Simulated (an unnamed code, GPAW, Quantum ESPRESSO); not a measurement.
# Simulated XPS, UPS and emission spectra of CsSnBr3, part 8 of 11

Wanted: projected DOS of CsSnBr3, weighted into photoemission and X-ray emission spectra, at several levels of theory.

unnamed code, Quantum ESPRESSO 7.5 and GPAW 26.7.0; DFT, PBEsol, plane-wave PAW, default files, scalar-relativistic (the session's first sound run).

So far. Step 4 (With LDA): At this level the gap is 0.43 eV on the path. Step 7 (Quantum ESPRESSO: self-consistent run): At this level the gap is 0.42 eV on the k-mesh of the self-consistent run, which can miss the band edges.

### Step 10. Quantum ESPRESSO: bands

Level of this step: DFT, PBEsol, plane waves, ultrasoft GBRV pseudopotentials, scalar-relativistic (Quantum ESPRESSO).

The bands are solved at chosen points on the fixed potential.

Contents of bands.in:

```
&control
  calculation = 'bands'
  prefix = 'pes'
  outdir = './tmp'
  pseudo_dir = './pp'
  verbosity = 'high'
/
&system
  ibrav = 0
  nat = 5
  ntyp = 3
  ecutwfc = 40.0
  ecutrho = 200.0
  occupations = 'smearing'
  nbnd = 36
  smearing = 'fd'
  degauss = 0.00147
/
&electrons
  conv_thr = 5e-09
  mixing_beta = 0.5
  electron_maxstep = 120
  diago_full_acc = .true.
/
ATOMIC_SPECIES
Cs 132.9055 cs_pbesol_v1.uspp.F.UPF
Sn 118.7100 sn_pbesol_v1.4.uspp.F.UPF
Br 79.9040 br_pbesol_v1.4.uspp.F.UPF
CELL_PARAMETERS angstrom
 5.839005610 0.000000000 0.000000000
 0.000000000 5.839005610 0.000000000
 0.000000000 0.000000000 5.839005610
ATOMIC_POSITIONS crystal
Cs 0.000000000 0.000000000 0.000000000
Sn 0.500000000 0.500000000 0.500000000
Br 0.000000000 0.500000000 0.500000000
Br 0.500000000 0.500000000 0.000000000
Br 0.500000000 0.000000000 0.500000000
K_POINTS crystal
92
 0.00000000 0.00000000 0.00000000 1
 0.00000000 0.03333333 0.00000000 1
 0.00000000 0.06666667 0.00000000 1
 0.00000000 0.10000000 0.00000000 1
 0.00000000 0.13333333 0.00000000 1
 0.00000000 0.16666667 0.00000000 1
 ! [... 84 more points ...]
 0.50000000 0.50000000 0.03333333 1
 0.50000000 0.50000000 0.00000000 1
```

Launch:

```
$ OMP_NUM_THREADS=1 mpirun -n 4 pw.x -nk 4 -in bands.in > bands.out
```

The program printed:

```text
[banner, memory and clock lines left out]
Program PWSCF v.7.5 starts

          URL

     Atomic positions and unit cell read from directory:
     ./tmp/pes.save/

     Message from routine setup:
     using ibrav=0 with symmetry is DISCOURAGED, use correct ibrav instead

     G-vector sticks info

     bravais-lattice index     =            0
     lattice parameter (alat)  =      11.0341  a.u.
     unit-cell volume          =    1343.4245 (a.u.)^3
     number of atoms/cell      =            5
     number of atomic types    =            3
     number of electrons       =        44.00
     number of Kohn-Sham states=           36
     kinetic-energy cutoff     =      40.0000  Ry
     charge density cutoff     =     200.0000  Ry
     Exchange-correlation= SLA  PW   PSX  PSC
                           (   1   4  10   8   0   0   0)

     celldm(1)=  11.034121  celldm(2)=   0.000000  celldm(3)=   0.000000
     celldm(4)=   0.000000  celldm(5)=   0.000000  celldm(6)=   0.000000

     crystal axes: (cart. coord. in units of alat)
               a(1) = (   1.000000   0.000000   0.000000 )
               a(2) = (   0.000000   1.000000   0.000000 )
               a(3) = (   0.000000   0.000000   1.000000 )

     reciprocal axes: (cart. coord. in units 2 pi/alat)
               b(1) = (  1.000000  0.000000  0.000000 )
               b(2) = (  0.000000  1.000000  0.000000 )
               b(3) = (  0.000000  0.000000  1.000000 )

     PseudoPot. # 1 for Cs read from file:
     ./pp/cs_pbesol_v1.uspp.F.UPF
     Pseudo is Ultrasoft + core correction, Zval =  9.0
     Generated by new atomic code, or converted to UPF format
     Using radial grid of  905 points,  6 beta functions with:
                l(1) =   0
                l(2) =   0
                l(3) =   1
                l(4) =   1
                l(5) =   2
                l(6) =   2
     Q(r) pseudized with  6 coefficients,  rinner =    1.500   1.500   1.500
                                                       1.500   1.500

     PseudoPot. # 2 for Sn read from file:
     ./pp/sn_pbesol_v1.4.uspp.F.UPF
     Pseudo is Ultrasoft + core correction, Zval = 14.0
     Generated by new atomic code, or converted to UPF format
     Using radial grid of  891 points,  6 beta functions with:
                l(1) =   0
                l(2) =   0
                l(3) =   1
                l(4) =   1
                l(5) =   2
                l(6) =   2
     Q(r) pseudized with  8 coefficients,  rinner =    1.350   1.350   1.350
                                                       1.350   1.350

     PseudoPot. # 3 for Br read from file:
     ./pp/br_pbesol_v1.4.uspp.F.UPF
     Pseudo is Ultrasoft + core correction, Zval =  7.0
     Generated by new atomic code, or converted to UPF format
     Using radial grid of  879 points,  6 beta functions with:
                l(1) =   0
                l(2) =   0
                l(3) =   1
                l(4) =   1
                l(5) =   2
                l(6) =   2
     Q(r) pseudized with  8 coefficients,  rinner =    1.200   1.200   1.200
                                                       1.200   1.200

     atomic species   valence    mass     pseudopotential
     Cs                9.00   132.90550     Cs( 1.00)
     Sn               14.00   118.71000     Sn( 1.00)
     Br                7.00    79.90400     Br( 1.00)

     48 Sym. Ops., with inversion, found

                                    s                        frac. trans.

      isym =  1     identity

 cryst.   s( 1) = (     1          0          0      )
                  (     0          1          0      )
                  (     0          0          1      )

 cart.    s( 1) = (  1.0000000  0.0000000  0.0000000 )
                  (  0.0000000  1.0000000  0.0000000 )
                  (  0.0000000  0.0000000  1.0000000 )

      isym =  2     180 deg rotation - cart. axis [0,0,1]

 cryst.   s( 2) = (    -1          0          0      )
                  (     0         -1          0      )
                  (     0          0          1      )

 cart.    s( 2) = ( -1.0000000  0.0000000  0.0000000 )
                  (  0.0000000 -1.0000000  0.0000000 )
                  (  0.0000000  0.0000000  1.0000000 )

      isym =  3     180 deg rotation - cart. axis [0,1,0]

 cryst.   s( 3) = (    -1          0          0      )
                  (     0          1          0      )
                  (     0          0         -1      )

 cart.    s( 3) = ( -1.0000000  0.0000000  0.0000000 )
                  (  0.0000000  1.0000000  0.0000000 )
                  (  0.0000000  0.0000000 -1.0000000 )

      isym =  4     180 deg rotation - cart. axis [1,0,0]

 cryst.   s( 4) = (     1          0          0      )
                  (     0         -1          0      )
                  (     0          0         -1      )

 cart.    s( 4) = (  1.0000000  0.0000000  0.0000000 )
                  (  0.0000000 -1.0000000  0.0000000 )
                  (  0.0000000  0.0000000 -1.0000000 )

      isym =  5     180 deg rotation - cart. axis [1,1,0]

 cryst.   s( 5) = (     0          1          0      )
[...]
cart.    s( 5) = (  0.0000000  1.0000000  0.0000000 )
[...]
isym =  6     180 deg rotation - cart. axis [1,-1,0]

 cryst.   s( 6) = (     0         -1          0      )
[...]
cart.    s( 6) = (  0.0000000 -1.0000000  0.0000000 )
[...]
isym =  7      90 deg rotation - cart. axis [0,0,-1]

 cryst.   s( 7) = (     0         -1          0      )
[...]
cart.    s( 7) = (  0.0000000  1.0000000  0.0000000 )
[...]
isym =  8      90 deg rotation - cart. axis [0,0,1]

 cryst.   s( 8) = (     0          1          0      )
[...]
cart.    s( 8) = (  0.0000000 -1.0000000  0.0000000 )
[...]
isym =  9     180 deg rotation - cart. axis [1,0,1]

 cryst.   s( 9) = (     0          0          1      )
[...]
cart.    s( 9) = (  0.0000000  0.0000000  1.0000000 )
[...]
isym = 10     180 deg rotation - cart. axis [-1,0,1]

 cryst.   s(10) = (     0          0         -1      )
[...]
cart.    s(10) = (  0.0000000  0.0000000 -1.0000000 )
[...]
isym = 11      90 deg rotation - cart. axis [0,1,0]

 cryst.   s(11) = (     0          0         -1      )
[...]
cart.    s(11) = (  0.0000000  0.0000000  1.0000000 )
[...]
isym = 12      90 deg rotation - cart. axis [0,-1,0]

 cryst.   s(12) = (     0          0          1      )
[...]
k(   89) = (   0.5000000   0.5000000   0.1000000), wk =   0.0217391
        k(   90) = (   0.5000000   0.5000000   0.0666667), wk =   0.0217391
        k(   91) = (   0.5000000   0.5000000   0.0333333), wk =   0.0217391
        k(   92) = (   0.5000000   0.5000000   0.0000000), wk =   0.0217391

     Dense  grid:    64085 G-vectors     FFT dimensions: (  50,  50,  50)

     Smooth grid:    45961 G-vectors     FFT dimensions: (  45,  45,  45)

     The potential is recalculated from file :
     ./tmp/pes.save/charge-density

     Starting wfcs are   34 randomized atomic wfcs +    2 random wfcs

     Band Structure Calculation
     Davidson diagonalization with overlap

     Computing kpt #:     1  of    23 on this pool
     c_bands:  1 eigenvalues not converged

     Computing kpt #:     2  of    23 on this pool
     c_bands:  2 eigenvalues not converged

     Computing kpt #:     3  of    23 on this pool
     c_bands:  2 eigenvalues not converged

     Computing kpt #:     4  of    23 on this pool
     c_bands:  2 eigenvalues not converged

     Computing kpt #:     5  of    23 on this pool
     c_bands:  1 eigenvalues not converged

     Computing kpt #:     6  of    23 on this pool
     c_bands:  1 eigenvalues not converged

     Computing kpt #:     7  of    23 on this pool
     c_bands:  1 eigenvalues not converged

     Computing kpt #:     8  of    23 on this pool
     c_bands:  1 eigenvalues not converged

     Computing kpt #:     9  of    23 on this pool
     c_bands:  1 eigenvalues not converged

     Computing kpt #:    10  of    23 on this pool
     c_bands:  1 eigenvalues not converged

     Computing kpt #:    11  of    23 on this pool

     Computing kpt #:    12  of    23 on this pool

     Computing kpt #:    13  of    23 on this pool

     Computing kpt #:    14  of    23 on this pool

     Computing kpt #:    15  of    23 on this pool

     Computing kpt #:    16  of    23 on this pool

     Computing kpt #:    17  of    23 on this pool

     Computing kpt #:    18  of    23 on this pool
     c_bands:  1 eigenvalues not converged

     Computing kpt #:    19  of    23 on this pool

     Computing kpt #:    20  of    23 on this pool

     Computing kpt #:    21  of    23 on this pool

     Computing kpt #:    22  of    23 on this pool
     c_bands:  1 eigenvalues not converged

     Computing kpt #:    23  of    23 on this pool

     ethr =  1.14E-11,  avg # of iterations =114.9

     End of band structure calculation

          k = 0.0000 0.0000 0.0000 (  5743 PWs)   bands (ev):

   -17.7989 -17.7030 -17.7030 -17.6739 -17.6739 -17.6739 -11.1984 -10.6676
   -10.6676  -4.5728  -4.5728  -4.5728  -1.9122  -0.8301  -0.8301  -0.8301
     1.4414   1.4414   1.4414   1.5733   1.5733   1.5733   6.5554   7.6527
     7.6527   8.2836   8.2836   8.2836   9.2861   9.2861   9.2861  11.0240
    11.0240  11.0240  13.3911  13.3911

          k = 0.0000 0.0333 0.0000 (  5731 PWs)   bands (ev):

   -17.7989 -17.7030 -17.7029 -17.6739 -17.6739 -17.6739 -11.1973 -10.6691
   -10.6676  -4.5727  -4.5727  -4.5727  -1.9423  -0.8291  -0.8291  -0.7909
     1.4398   1.4398   1.4398   1.5716   1.5716   1.5727   6.5672   7.6598
     7.6619   8.2877   8.2911   8.2911   9.2432   9.2843   9.2843  11.0061
    11.0321  11.0321  13.3468  13.3794

          k = 0.0000 0.0667 0.0000 (  5723 PWs)   bands (ev):

   -17.7989 -17.7030 -17.7027 -17.6739 -17.6739 -17.6739 -11.1940 -10.6734
   -10.6675  -4.5722  -4.5722  -4.5722  -2.0212  -0.8263  -0.8263  -0.6850
     1.4351   1.4351   1.4351   1.5666   1.5666   1.5713   6.6023   7.6809
     7.6892   8.3000   8.3131   8.3131   9.1193   9.2798   9.2798  10.9539
    11.0552  11.0552  13.2223  13.3452

          k = 0.0000 0.1000 0.0000 (  5715 PWs)   bands (ev):

   -17.7988 -17.7030 -17.7024 -17.6739 -17.6739 -17.6739 -11.1886 -10.6805
   -10.6674  -4.5715  -4.5714  -4.5714  -2.1275  -0.8217  -0.8217  -0.5350
     1.4272   1.4272   1.4276   1.5588   1.5588   1.5706   6.6599   7.7155
     7.7341   8.3205   8.3484   8.3484   8.9260   9.2743   9.2743  10.8723
    11.0905  11.0905  13.0360  13.2916

          k = 0.0000 0.1333 0.0000 (  5730 PWs)   bands (ev):

[...]
11.1334  11.1334  12.8065  13.2238

          k = 0.0000 0.1667 0.0000 (  5710 PWs)   bands (ev):

[...]
11.1773  11.1773  12.5489  13.1494

          k = 0.0000 0.2000 0.0000 (  5706 PWs)   bands (ev):

[...]
11.2137  11.2137  12.2743  13.0025

          k = 0.0000 0.2333 0.0000 (  5714 PWs)   bands (ev):

[...]
11.2327  11.2327  11.9913  12.8139

          k = 0.0000 0.2667 0.0000 (  5714 PWs)   bands (ev):

[...]
11.2247  11.2247  11.7069  12.6187

          k = 0.0000 0.3000 0.0000 (  5734 PWs)   bands (ev):

[...]
11.1829  11.1829  11.4273  12.4257

          k = 0.0000 0.3333 0.0000 (  5730 PWs)   bands (ev):

[...]
11.1062  11.1062  11.1591  12.2431

          k = 0.0000 0.3667 0.0000 (  5746 PWs)   bands (ev):

[...]
10.9097  10.9995  10.9995  12.0787

          k = 0.0000 0.4000 0.0000 (  5742 PWs)   bands (ev):

[...]
10.6889  10.8717  10.8717  11.9402

          k = 0.0000 0.4333 0.0000 (  5734 PWs)   bands (ev):

[...]
10.5104  10.7351  10.7351  11.8347

          k = 0.0000 0.4667 0.0000 (  5730 PWs)   bands (ev):

[...]
10.3913  10.6110  10.6110  11.7684

          k = 0.0000 0.5000 0.0000 (  5750 PWs)   bands (ev):

[...]
10.3491  10.5520  10.5520  11.7458

[...]
10.6170  10.9063  11.6260  11.6410

          k = 0.3667 0.3667 0.0000 (  5724 PWs)   bands (ev):

[...]
10.5723  11.1186  11.7232  11.7758

          k = 0.3333 0.3333 0.0000 (  5754 PWs)   bands (ev):

[...]
10.5221  11.3444  11.7733  11.8196

          k = 0.3000 0.3000 0.0000 (  5736 PWs)   bands (ev):

[...]
10.4845  11.5833  11.6355  11.9039

          k = 0.2667 0.2667 0.0000 (  5746 PWs)   bands (ev):

[...]
10.5177  11.5093  11.8335  11.9668

          k = 0.2333 0.2333 0.0000 (  5738 PWs)   bands (ev):

[...]
10.7908  11.3967  12.0123  12.0918

          k = 0.2000 0.2000 0.0000 (  5742 PWs)   bands (ev):

[...]
1.1696   1.3450   1.4563   1.4570   1.6309   1.6548   7.2469   7.7664
     7.9019   8.2130   8.2384   8.4849   8.7249   9.1922   9.2799  10.5440
    11.0353  11.2984  12.0803  12.3533

          k = 0.1667 0.1667 0.0000 (  5730 PWs)   bands (ev):

   -17.7984 -17.7022 -17.7007 -17.6740 -17.6740 -17.6740 -11.1456 -10.7165
   -10.6854  -4.5746  -4.5658  -4.5616  -2.6911  -0.7829  -0.4901   0.0541
     1.2392   1.3710   1.4594   1.4909   1.5857   1.6067   7.0711   7.9522
     7.9780   8.2152   8.2923   8.4563   8.5993   9.0367   9.2541  10.6213
    11.1714  11.2148  12.2427  12.6112

          k = 0.1333 0.1333 0.0000 (  5729 PWs)   bands (ev):

   -17.7986 -17.7025 -17.7015 -17.6740 -17.6740 -17.6740 -11.1642 -10.7001
   -10.6789  -4.5740  -4.5682  -4.5643  -2.4962  -0.7997  -0.6095  -0.1664
[... further rows ...]
```

This step gave:

```
gap on the path              : 0.4186 eV
least direct gap on the path : 0.4186 eV
valence top on path          : -2.00e-4 eV
```

Electronic bands along the path, in eV, zero at the valence-band maximum; v1 is the highest filled band, c1 the lowest empty one:

```
          point     v4     v3     v2     v1    c1    c2    c3    c4
              Γ  -2.97  -2.84  -2.84  -2.84  2.15  3.24  3.24  3.88
0.47 of the way  -3.03  -2.90  -2.90  -2.77  2.67  3.32  3.60  3.65
              X  -3.11  -2.95  -2.95  -1.98  1.43  3.62  4.21  4.30
0.53 of the way  -3.10  -3.02  -2.67  -1.68  1.17  2.59  4.00  4.14
              M  -3.23  -3.23  -2.48  -0.97  0.96  0.96  3.88  4.36
0.47 of the way  -3.03  -2.97  -2.71  -2.46  2.62  2.78  3.42  4.04
              Γ  -2.97  -2.84  -2.84  -2.84  2.15  3.24  3.24  3.88
0.47 of the way  -2.77  -2.77  -2.75  -2.57  2.75  2.75  2.92  3.60
              R  -2.46  -2.46  -2.46   0.00  0.42  0.42  0.42  3.65
0.47 of the way  -2.79  -2.74  -2.62  -1.47  0.90  2.18  2.48  3.98
              X  -3.11  -2.95  -2.95  -1.98  1.43  3.62  4.21  4.30
      jump to R  -2.46  -2.46  -2.46   0.00  0.42  0.42  0.42  3.65
0.53 of the way  -2.78  -2.78  -2.47  -0.82  0.73  0.73  2.48  4.15
              M  -3.23  -3.23  -2.48  -0.97  0.96  0.96  3.88  4.36
```

On this path the gap is direct, 0.42 eV, with the valence top at R and the conduction bottom at R.

(Continued in part 9 of 11.)

[Logs are printed without paths, hosts, clocks, repeated set-up lines and the standing remarks that a program may print on its own settings, such as how far it seeks lower states.]

[Hosts, paths, dates, database ids (printed as entryN), source tags and the programs' standing remarks are cut or masked in the printed files.]

[Maps of the electrostatic potential energy from the unnamed code leave out the sawtooth potential of an applied field or a dipole correction, so their vacuum need not be flat; work functions include it.]

[Peak lists hold at most the 14 tallest peaks of each spectrum; further lines can be left out.]
